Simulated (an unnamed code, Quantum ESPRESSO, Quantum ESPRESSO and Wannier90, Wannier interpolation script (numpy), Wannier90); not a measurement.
# Cr: spin Hall conductivity from Wannier functions

Aim: the intrinsic spin Hall conductivity of Cr and its change with filling.

Program: Quantum ESPRESSO and Wannier90. Level of theory: PBE, plane waves, spinors with spin–orbit coupling; Wannier interpolation. Results are calculated unless marked as measured.

### Step 1. The starting structure

The structure is cubic, space group Im-3m (No. 229). Conventional cell: a = 2.969 Å, b = 2.969 Å, c = 2.969 Å, α = 90.00°, β = 90.00°, γ = 90.00°. Nearest to Cr lie 8 Cr at 2.57 Å.

The cell is taken from the Materials Project. 

### Step 2. Self-consistent run

Without spin–orbit coupling the anomalous Hall conductivity of a collinear magnet vanishes, so the run uses two-component states. It also sets the energy scale for the windows of the Wannier step. With the coupling on, the direction of the moments lowers the symmetry and decides which components may be finite.

Starting order: parallel moments, majority spin along (0.00, 0.00, 1.00).

Contents of scf.in:

```
&control
  calculation = 'scf', prefix = 'w', outdir = './tmp', pseudo_dir = './pseudo'
/
&system
  ibrav = 0, nat = 2, ntyp = 1
  ecutwfc = 80
  occupations = 'smearing', smearing = 'fd', degauss = 0.003675
  nbnd = 55
  noncolin = .true., lspinorb = .true.
  starting_magnetization(1) = 0.268, angle1(1) = 0.0000, angle2(1) = 0.0000
/
&electrons
  conv_thr = 1e-09, mixing_beta = 0.4, mixing_mode = 'plain', electron_maxstep = 100
/
CELL_PARAMETERS angstrom
 2.96889936 0.00000000 0.00000000
 0.00000000 2.96889936 0.00000000
 0.00000000 0.00000000 2.96889936
ATOMIC_SPECIES
 Cr 1.0 Cr.upf
ATOMIC_POSITIONS crystal
 Cr 0.00000000 0.00000000 0.00000000
 Cr 0.50000000 0.50000000 0.50000000
K_POINTS automatic
 7 7 7 0 0 0
```

Run with:

```sh
> OMP_NUM_THREADS=1 mpirun -n 2 pw.x -nk 2 -in scf.in > scf.out
```

Output:

```text
[excerpt: banner, timings and solver notes left out]
Program PWSCF v.7.5 starts
     bravais-lattice index     =            0
     lattice parameter (alat)  =       5.6104  a.u.
     unit-cell volume          =     176.5969 (a.u.)^3
     number of atoms/cell      =            2
     number of atomic types    =            1
     number of electrons       =        28.00
     number of Kohn-Sham states=           55
     kinetic-energy cutoff     =      80.0000  Ry
     charge density cutoff     =     320.0000  Ry
     scf convergence threshold =      1.0E-09
     mixing beta               =       0.4000
     number of iterations used =            8  plain     mixing
     Exchange-correlation= PBE
                           (   1   4   3   4   0   0   0)
     Noncollinear calculation with spin-orbit
     celldm(1)=   5.610407  celldm(2)=   0.000000  celldm(3)=   0.000000
     celldm(4)=   0.000000  celldm(5)=   0.000000  celldm(6)=   0.000000
     crystal axes: (cart. coord. in units of alat)
               a(1) = (   1.000000   0.000000   0.000000 )
               a(2) = (   0.000000   1.000000   0.000000 )
               a(3) = (   0.000000   0.000000   1.000000 )
     reciprocal axes: (cart. coord. in units 2 pi/alat)
               b(1) = (  1.000000  0.000000  0.000000 )
               b(2) = (  0.000000  1.000000  0.000000 )
               b(3) = (  0.000000  0.000000  1.000000 )
     PseudoPot. # 1 for Cr read from file:
     ./pseudo/Cr.upf
     Pseudo is Norm-conserving + core correction, Zval = 14.0
     Generated using ONCVPSP code by D. R. Hamann
     atomic species   valence    mass     pseudopotential
     Cr               14.00     1.00000     Cr( 1.00)
     16 Sym. Ops., with inversion, found
   Cartesian axes
     site n.     atom                  positions (alat units)
         1        Cr     tau(   1) = (   0.0000000   0.0000000   0.0000000  )
         2        Cr     tau(   2) = (   0.5000000   0.5000000   0.5000000  )
     number of k points=    40  Fermi-Dirac smearing, width (Ry)=  0.0037
                       cart. coord. in units 2pi/alat
        k(    1) = (   0.0000000   0.0000000   0.0000000), wk =   0.0029155
        k(    2) = (   0.0000000   0.0000000   0.1428571), wk =   0.0058309
        k(    3) = (   0.0000000   0.0000000   0.2857143), wk =   0.0058309
        k(    4) = (   0.0000000   0.0000000   0.4285714), wk =   0.0058309
        k(    5) = (   0.0000000   0.1428571   0.1428571), wk =   0.0233236
        k(    6) = (   0.0000000   0.1428571   0.2857143), wk =   0.0233236
        k(    7) = (   0.0000000   0.1428571   0.4285714), wk =   0.0233236
[... cut ...]
    16.4406  16.4406  16.5115  16.5116  17.9166  17.9166  18.0020  18.0020
    18.2523  18.2523  18.5376  18.5376  20.2088  20.2088  20.9130  20.9130
    25.4949  25.4949  26.4231  26.4231  31.1537  31.1538  32.2108  32.2109
    34.2607  34.2607  34.9322  34.9322  40.3579  40.3580  40.7038
          k = 0.2857 0.4286 0.2857 (  2145 PWs)   bands (ev):
   -54.8186 -54.8186 -54.7998 -54.7998 -26.9105 -26.9105 -26.8779 -26.8778
   -25.9715 -25.9714 -25.9177 -25.9177 -25.7109 -25.7109 -25.6850 -25.6850
    13.9753  13.9754  14.2993  14.2993  14.8994  14.8994  14.9298  14.9298
    15.2466  15.2466  15.4581  15.4581  17.9692  17.9692  17.9776  17.9776
    18.2763  18.2763  18.3609  18.3609  20.6778  20.6778  22.3333  22.3333
    26.6482  26.6482  27.6312  27.6312  28.8470  28.8471  29.4641  29.4641
    33.2573  33.2574  35.1205  35.1206  41.2817  41.2818  42.5357
          k = 0.4286 0.4286 0.2857 (  2138 PWs)   bands (ev):
   -54.8094 -54.8093 -54.8027 -54.8026 -26.9054 -26.9054 -26.8944 -26.8944
   -25.9582 -25.9582 -25.9351 -25.9351 -25.7222 -25.7222 -25.7163 -25.7163
    14.1683  14.1684  14.1908  14.1909  14.7983  14.7983  14.8562  14.8562
    15.5681  15.5682  15.6925  15.6926  18.1256  18.1256  18.1457  18.1457
    18.2727  18.2728  18.3144  18.3144  21.8521  21.8521  22.8846  22.8846
    25.5199  25.5200  26.7476  26.7477  28.4248  28.4249  29.9642  29.9643
    30.9783  30.9783  32.5217  32.5217  43.2489  43.2489  43.9560
     the Fermi energy is    17.0443 ev
!    total energy              =    -355.94667263 Ry
     estimated scf accuracy    <          6.4E-11 Ry
     smearing contrib. (-TS)   =      -0.00147232 Ry
     internal energy E=F+TS    =    -355.94520031 Ry
     The total energy is F=E-TS. E is the sum of the following terms:
     one-electron contribution =    -125.53829164 Ry
     hartree contribution      =      76.36431878 Ry
     xc contribution           =     -52.49741219 Ry
     ewald contribution        =    -254.27381526 Ry
     total magnetization       =     0.00    -0.00    -0.00 Bohr mag/cell
     absolute magnetization    =     0.00 Bohr mag/cell
     convergence has been achieved in  20 iterations
     XML data file, charge density, pseudopotentials, collected wavefunctions
     Called by init_run:
     Called by electrons:
     Called by c_bands:
     Called by *egterg:
     Called by h_psi:
                                        0.00s GPU  (    1312 calls)
     General routines
     Parallel routines
=------------------------------------------------------------------------------=
   JOB DONE.
=------------------------------------------------------------------------------=
=------------------------------------------------------------------------------=
   JOB DONE.
=------------------------------------------------------------------------------=
```

It took 1.7 min on 2 MPI ranks of Arm Neoverse V1, shared host.

Numbers from this step:

```
Fermi energy           : 17.04 eV
magnetization          : 0, 0, 0 μB
absolute magnetization : 0 μB
```

The spin moment in the sphere vanishes on all atoms.

The moments are lost.

### Step 3. States along a path

A path that lies mostly off the mesh serves as the test of the interpolation.

Contents of bands.in:

```
&control
  calculation = 'bands', prefix = 'w', outdir = './tmp', pseudo_dir = './pseudo', verbosity = 'low'
/
&system
  ibrav = 0, nat = 2, ntyp = 1
  ecutwfc = 80
  occupations = 'smearing', smearing = 'fd', degauss = 0.003675
  nbnd = 55
  noncolin = .true., lspinorb = .true.
  starting_magnetization(1) = 0.268, angle1(1) = 0.0000, angle2(1) = 0.0000
/
&electrons
  conv_thr = 1e-09, mixing_beta = 0.4, mixing_mode = 'plain', electron_maxstep = 100, diago_full_acc = .true.
/
CELL_PARAMETERS angstrom
 2.96889936 0.00000000 0.00000000
 0.00000000 2.96889936 0.00000000
 0.00000000 0.00000000 2.96889936
ATOMIC_SPECIES
 Cr 1.0 Cr.upf
ATOMIC_POSITIONS crystal
 Cr 0.00000000 0.00000000 0.00000000
 Cr 0.50000000 0.50000000 0.50000000
K_POINTS crystal_b
6
 0.00000000 0.00000000 0.00000000 10
 0.00000000 1.00000000 0.00000000 10
 0.50000000 0.50000000 0.00000000 10
 0.00000000 0.00000000 0.00000000 10
 0.50000000 0.50000000 0.50000000 10
 0.00000000 1.00000000 0.00000000 10
```

Run with:

```sh
> OMP_NUM_THREADS=1 mpirun -n 2 pw.x -nk 2 -in bands.in > bands.out
```

Output:

```text
[excerpt: banner, timings and solver notes left out]
[banner, memory and clock lines left out]
     bravais-lattice index     =            0
     lattice parameter (alat)  =       5.6104  a.u.
     unit-cell volume          =     176.5969 (a.u.)^3
     number of atoms/cell      =            2
     number of atomic types    =            1
     number of electrons       =        28.00
     number of Kohn-Sham states=           55
     kinetic-energy cutoff     =      80.0000  Ry
     charge density cutoff     =     320.0000  Ry
     Exchange-correlation= PBE
[...]
Error in routine cdiaghg (201):
     S matrix not positive definite
 %%%%%%%%%%%%%%%%%%%%%%%%%%%%%%%%%%%%%%%%%%%%%%%%%%%%%%%%%%%%%%%%%%%%%%%%%%%%%%
     stopping ...
MPI_ABORT was invoked on rank 0 in communicator MPI_COMM_WORLD
  Errorcode: 201
NOTE: invoking MPI_ABORT causes Open MPI to kill all MPI processes.
You may or may not see output from other processes, depending on
exactly when Open MPI kills them.
"abort". This may have caused other processes in the application to be
terminated by signals sent by prterun (as reported here).
"abort". This may have caused other processes in the application to be
terminated by signals sent by prterun (as reported here).
```

Run time: 4.5 s. Hardware: 2 MPI ranks.

The run ended with an error.

### Step 4. Non-self-consistent run

This interface needs every point of a uniform mesh, without symmetry, and many empty states for the outer window.

Contents of nscf.in:

```
&control
  calculation = 'nscf', prefix = 'w', outdir = './tmp', pseudo_dir = './pseudo', verbosity = 'low'
/
&system
  ibrav = 0, nat = 2, ntyp = 1
  ecutwfc = 80
  occupations = 'smearing', smearing = 'fd', degauss = 0.003675
  nbnd = 90
  noncolin = .true., lspinorb = .true.
  starting_magnetization(1) = 0.268, angle1(1) = 0.0000, angle2(1) = 0.0000
  nosym = .true., noinv = .true.
/
&electrons
  conv_thr = 1e-09, mixing_beta = 0.4, mixing_mode = 'plain', electron_maxstep = 100, diago_full_acc = .true.
/
CELL_PARAMETERS angstrom
 2.96889936 0.00000000 0.00000000
 0.00000000 2.96889936 0.00000000
 0.00000000 0.00000000 2.96889936
ATOMIC_SPECIES
 Cr 1.0 Cr.upf
ATOMIC_POSITIONS crystal
 Cr 0.00000000 0.00000000 0.00000000
 Cr 0.50000000 0.50000000 0.50000000
K_POINTS crystal
125
 0.0000000000 0.0000000000 0.0000000000 0.00800000
 0.0000000000 0.0000000000 0.2000000000 0.00800000
 0.0000000000 0.0000000000 0.4000000000 0.00800000
 ... (the rest of the uniform mesh)
```

Run with:

```sh
> OMP_NUM_THREADS=1 mpirun -n 2 pw.x -nk 2 -in nscf.in > nscf.out
```

Output:

```text
[excerpt: banner, timings and solver notes left out]
[banner, memory and clock lines left out]
     bravais-lattice index     =            0
     lattice parameter (alat)  =       5.6104  a.u.
     unit-cell volume          =     176.5969 (a.u.)^3
     number of atoms/cell      =            2
     number of atomic types    =            1
     number of electrons       =        28.00
     number of Kohn-Sham states=           90
     kinetic-energy cutoff     =      80.0000  Ry
     charge density cutoff     =     320.0000  Ry
[...]
new r_m :   0.3572 (alat units)  2.0042 (a.u.) for type    1
     The potential is recalculated from file :
     ./tmp/w.save/charge-density
     Starting wfcs are   40 randomized atomic wfcs +   50 random wfcs
     Band Structure Calculation
     End of band structure calculation
     Number of k-points >= 100: set verbosity='high' to print the bands.
     the Fermi energy is    17.0916 ev
     (compare with:    17.0443 eV, computed in scf)
     XML data file, pseudopotentials, collected wavefunctions
                                        0.00s GPU  (    2342 calls)
                                        0.00s GPU  (    2342 calls)
```

Elapsed: 4.3 min, on 2 MPI ranks; 8.7 min of CPU time.

### Step 5. The interface to Wannier90

Overlaps between neighbouring points give spreads and the position operator; the spin matrices serve the spin current.

Contents of pw2wan.in:

```
&inputpp
  outdir = './tmp', prefix = 'w', seedname = 'w'
  write_mmn = .true., write_amn = .true., write_spn = .true., spn_formatted = .true.
/
```

Run with:

```sh
> OMP_NUM_THREADS=1 mpirun -n 2 pw2wannier90.x -in pw2wan.in > pw2wannier90.out
```

Output:

```text
[excerpt: banner, timings and solver notes left out]
[banner, memory and clock lines left out]
     Reading nscf_save data
     ./tmp/w.save/
     IMPORTANT: XC functional enforced from input :
     Exchange-correlation= PBE
                           (   1   4   3   4   0   0   0)
     Any further DFT definition will be discarded
     Please, verify this is what you really want
     Reading collected, re-writing distributed wavefunctions
      Spin CASE ( non-collinear )
  Wannier mode is: standalone
  -----------------
  *** Reading nnkp
  -----------------
[...]
0.000000    0.000000    0.000000  1  1  1    1.000000
[... cut ...]
  *** Compute  A projections
  Number of local k points =      125
  AMN calculated
  ---------------
  *** Compute  M
  ---------------
  Number of local k points =      125
  MMN calculated
  ------------------
  *** Compute  Spin
  ------------------
  Number of local k points =      125
  SPIN calculated
  *** Orbital terms are not computed
  *** SHC terms are not computed
  ----------------
  *** Write bands
  ----------------
  *** Plot info is not printed
  *** Parity info is not printed
  ------------
  *** Stop pp
  ------------
     Internal routines:
     Internal routines:
```

Wall time 68 s (2 MPI ranks).

### Step 6. Wannier90

The subspace is chosen for smoothness across the zone with the frozen states kept; with no localisation steps the functions are the projections of the trial orbitals on that subspace.

Contents of w.win:

```
num_wann = 36
num_bands = 74
exclude_bands = 1-16
dis_win_max = 64.58
dis_froz_max = 20.04
dis_num_iter = 100
dis_conv_tol = 1e-7
dis_mix_ratio = 0.8
num_iter = 0
conv_tol = 1e-6
conv_window = 4
num_print_cycles = 50
guiding_centres = true
spinors = true
spn_formatted = true
write_u_matrices = true
begin projections
f=0.000000,0.000000,0.000000:s;p;d
f=0.500000,0.500000,0.500000:s;p;d
end projections
begin unit_cell_cart
ang
 2.96889936 0.00000000 0.00000000
 0.00000000 2.96889936 0.00000000
 0.00000000 0.00000000 2.96889936
end unit_cell_cart
begin atoms_frac
Cr 0.00000000 0.00000000 0.00000000
Cr 0.50000000 0.50000000 0.50000000
end atoms_frac
mp_grid = 5 5 5
begin kpoints
 0.0000000000 0.0000000000 0.0000000000
 0.0000000000 0.0000000000 0.2000000000
 0.0000000000 0.0000000000 0.4000000000
 ... (the rest of the uniform mesh)
end kpoints
```

Run with:

```sh
> OMP_NUM_THREADS=1 mpirun -n 2 wannier90.x w > wannier90.out
```

Output:

```text
[excerpt: banners, tables of k-points and intermediate centres left out]
                                    SYSTEM
                                    ------
                              Lattice Vectors (Ang)
                    a_1     2.968899   0.000000   0.000000
                    a_2     0.000000   2.968899   0.000000
                    a_3     0.000000   0.000000   2.968899
                   Unit Cell Volume:      26.16896  (Ang^3)
                        Reciprocal-Space Vectors (Ang^-1)
                    b_1     2.116335   0.000000   0.000000
                    b_2     0.000000   2.116335   0.000000
                    b_3     0.000000   0.000000   2.116335
 *----------------------------------------------------------------------------*
 |   Site       Fractional Coordinate          Cartesian Coordinate (Ang)     |
 +----------------------------------------------------------------------------+
 | cr   1   0.00000   0.00000   0.00000   |    0.00000   0.00000   0.00000    |
 | cr   2   0.50000   0.50000   0.50000   |    1.48445   1.48445   1.48445    |
 *----------------------------------------------------------------------------*
                                ------------
                                K-POINT GRID
                                ------------
             Grid size =  5 x  5 x  5      Total points =  125
 *---------------------------------- MAIN ------------------------------------*
 |  Number of Wannier Functions               :                36             |
 |  Number of Objective Wannier Functions     :                36             |
 |  Number of input Bloch states              :                74             |
[... cut ...]
  WF centre and spread    4  ( -0.000000,  0.000000, -0.000000 )     1.76598233
  WF centre and spread    5  (  0.000000,  0.000000, -0.000000 )     1.76598299
  WF centre and spread    6  (  0.000000,  0.000000, -0.000000 )     1.76598240
  WF centre and spread    7  ( -0.000000, -0.000000, -0.000000 )     1.76598299
  WF centre and spread    8  ( -0.000000,  0.000000,  0.000000 )     1.76598240
  WF centre and spread    9  ( -0.000000, -0.000000, -0.000000 )     0.63994905
  WF centre and spread   10  (  0.000000, -0.000000, -0.000000 )     0.63994816
  WF centre and spread   11  (  0.000000, -0.000000, -0.000000 )     0.61194591
  WF centre and spread   12  ( -0.000000, -0.000000, -0.000000 )     0.61194549
  WF centre and spread   13  ( -0.000000,  0.000000, -0.000000 )     0.61194591
  WF centre and spread   14  (  0.000000,  0.000000,  0.000000 )     0.61194549
  WF centre and spread   15  (  0.000000, -0.000000, -0.000000 )     0.63994905
  WF centre and spread   16  (  0.000000, -0.000000, -0.000000 )     0.63994818
  WF centre and spread   17  ( -0.000000,  0.000000, -0.000000 )     0.61194592
  WF centre and spread   18  ( -0.000000,  0.000000,  0.000000 )     0.61194548
  WF centre and spread   19  (  1.484450,  1.484450,  1.484450 )     1.81809509
  WF centre and spread   20  (  1.484450,  1.484450,  1.484450 )     1.81809439
  WF centre and spread   21  (  1.484450,  1.484450,  1.484450 )     1.76598393
  WF centre and spread   22  (  1.484450,  1.484450,  1.484450 )     1.76598350
  WF centre and spread   23  (  1.484450,  1.484450,  1.484450 )     1.76598411
  WF centre and spread   24  (  1.484450,  1.484450,  1.484450 )     1.76598357
  WF centre and spread   25  (  1.484450,  1.484450,  1.484450 )     1.76598411
  WF centre and spread   26  (  1.484450,  1.484450,  1.484450 )     1.76598357
  WF centre and spread   27  (  1.484450,  1.484450,  1.484450 )     0.63995092
  WF centre and spread   28  (  1.484450,  1.484450,  1.484450 )     0.63995011
  WF centre and spread   29  (  1.484450,  1.484450,  1.484450 )     0.61194705
  WF centre and spread   30  (  1.484450,  1.484450,  1.484450 )     0.61194662
  WF centre and spread   31  (  1.484450,  1.484450,  1.484450 )     0.61194705
  WF centre and spread   32  (  1.484450,  1.484450,  1.484450 )     0.61194662
  WF centre and spread   33  (  1.484450,  1.484450,  1.484450 )     0.63995093
  WF centre and spread   34  (  1.484450,  1.484450,  1.484450 )     0.63995012
  WF centre and spread   35  (  1.484450,  1.484450,  1.484450 )     0.61194705
  WF centre and spread   36  (  1.484450,  1.484450,  1.484450 )     0.61194662
  Sum of centres and spreads ( 26.720094, 26.720094, 26.720094 )    40.92712721
         Spreads (Ang^2)       Omega I      =    23.122144382
        ================       Omega D      =     0.000021120
                               Omega OD     =    17.804961705
    Final Spread (Ang^2)       Omega Total  =    40.927127207
 Writing checkpoint file w.chk... done
 *---------------------------------------------------------------------------*
 |                               PLOTTING                                    |
 *---------------------------------------------------------------------------*
 *===========================================================================*
 *===========================================================================*
 All done: wannier90 exiting
```

This step gave:

```yaml
gauge_invariant_spread: 23.12 Å²
diagonal_spread: 2.11e-5 Å²
off_diagonal_spread: 17.80 Å²
total_spread: 40.93 Å²
```

(Part 1 of 2 ends here.)

[Logs and program files are shortened in this print: banners, set-up blocks, solver, clock and traceback lines can be left out without a mark of their own.]

[Logs are printed without paths, hosts, clocks, repeated set-up lines and the standing remarks that a program may print on its own settings, such as how far it seeks lower states.]

[Hosts, paths, dates, database ids (printed as entryN), source tags and the programs' standing remarks are cut or masked in the printed files.]

[Where a cell is said to come from a database of computed structures, the database is the Materials Project.]

[Lattice constants of own cells that a recipe calls measured were typed without a cited source.]
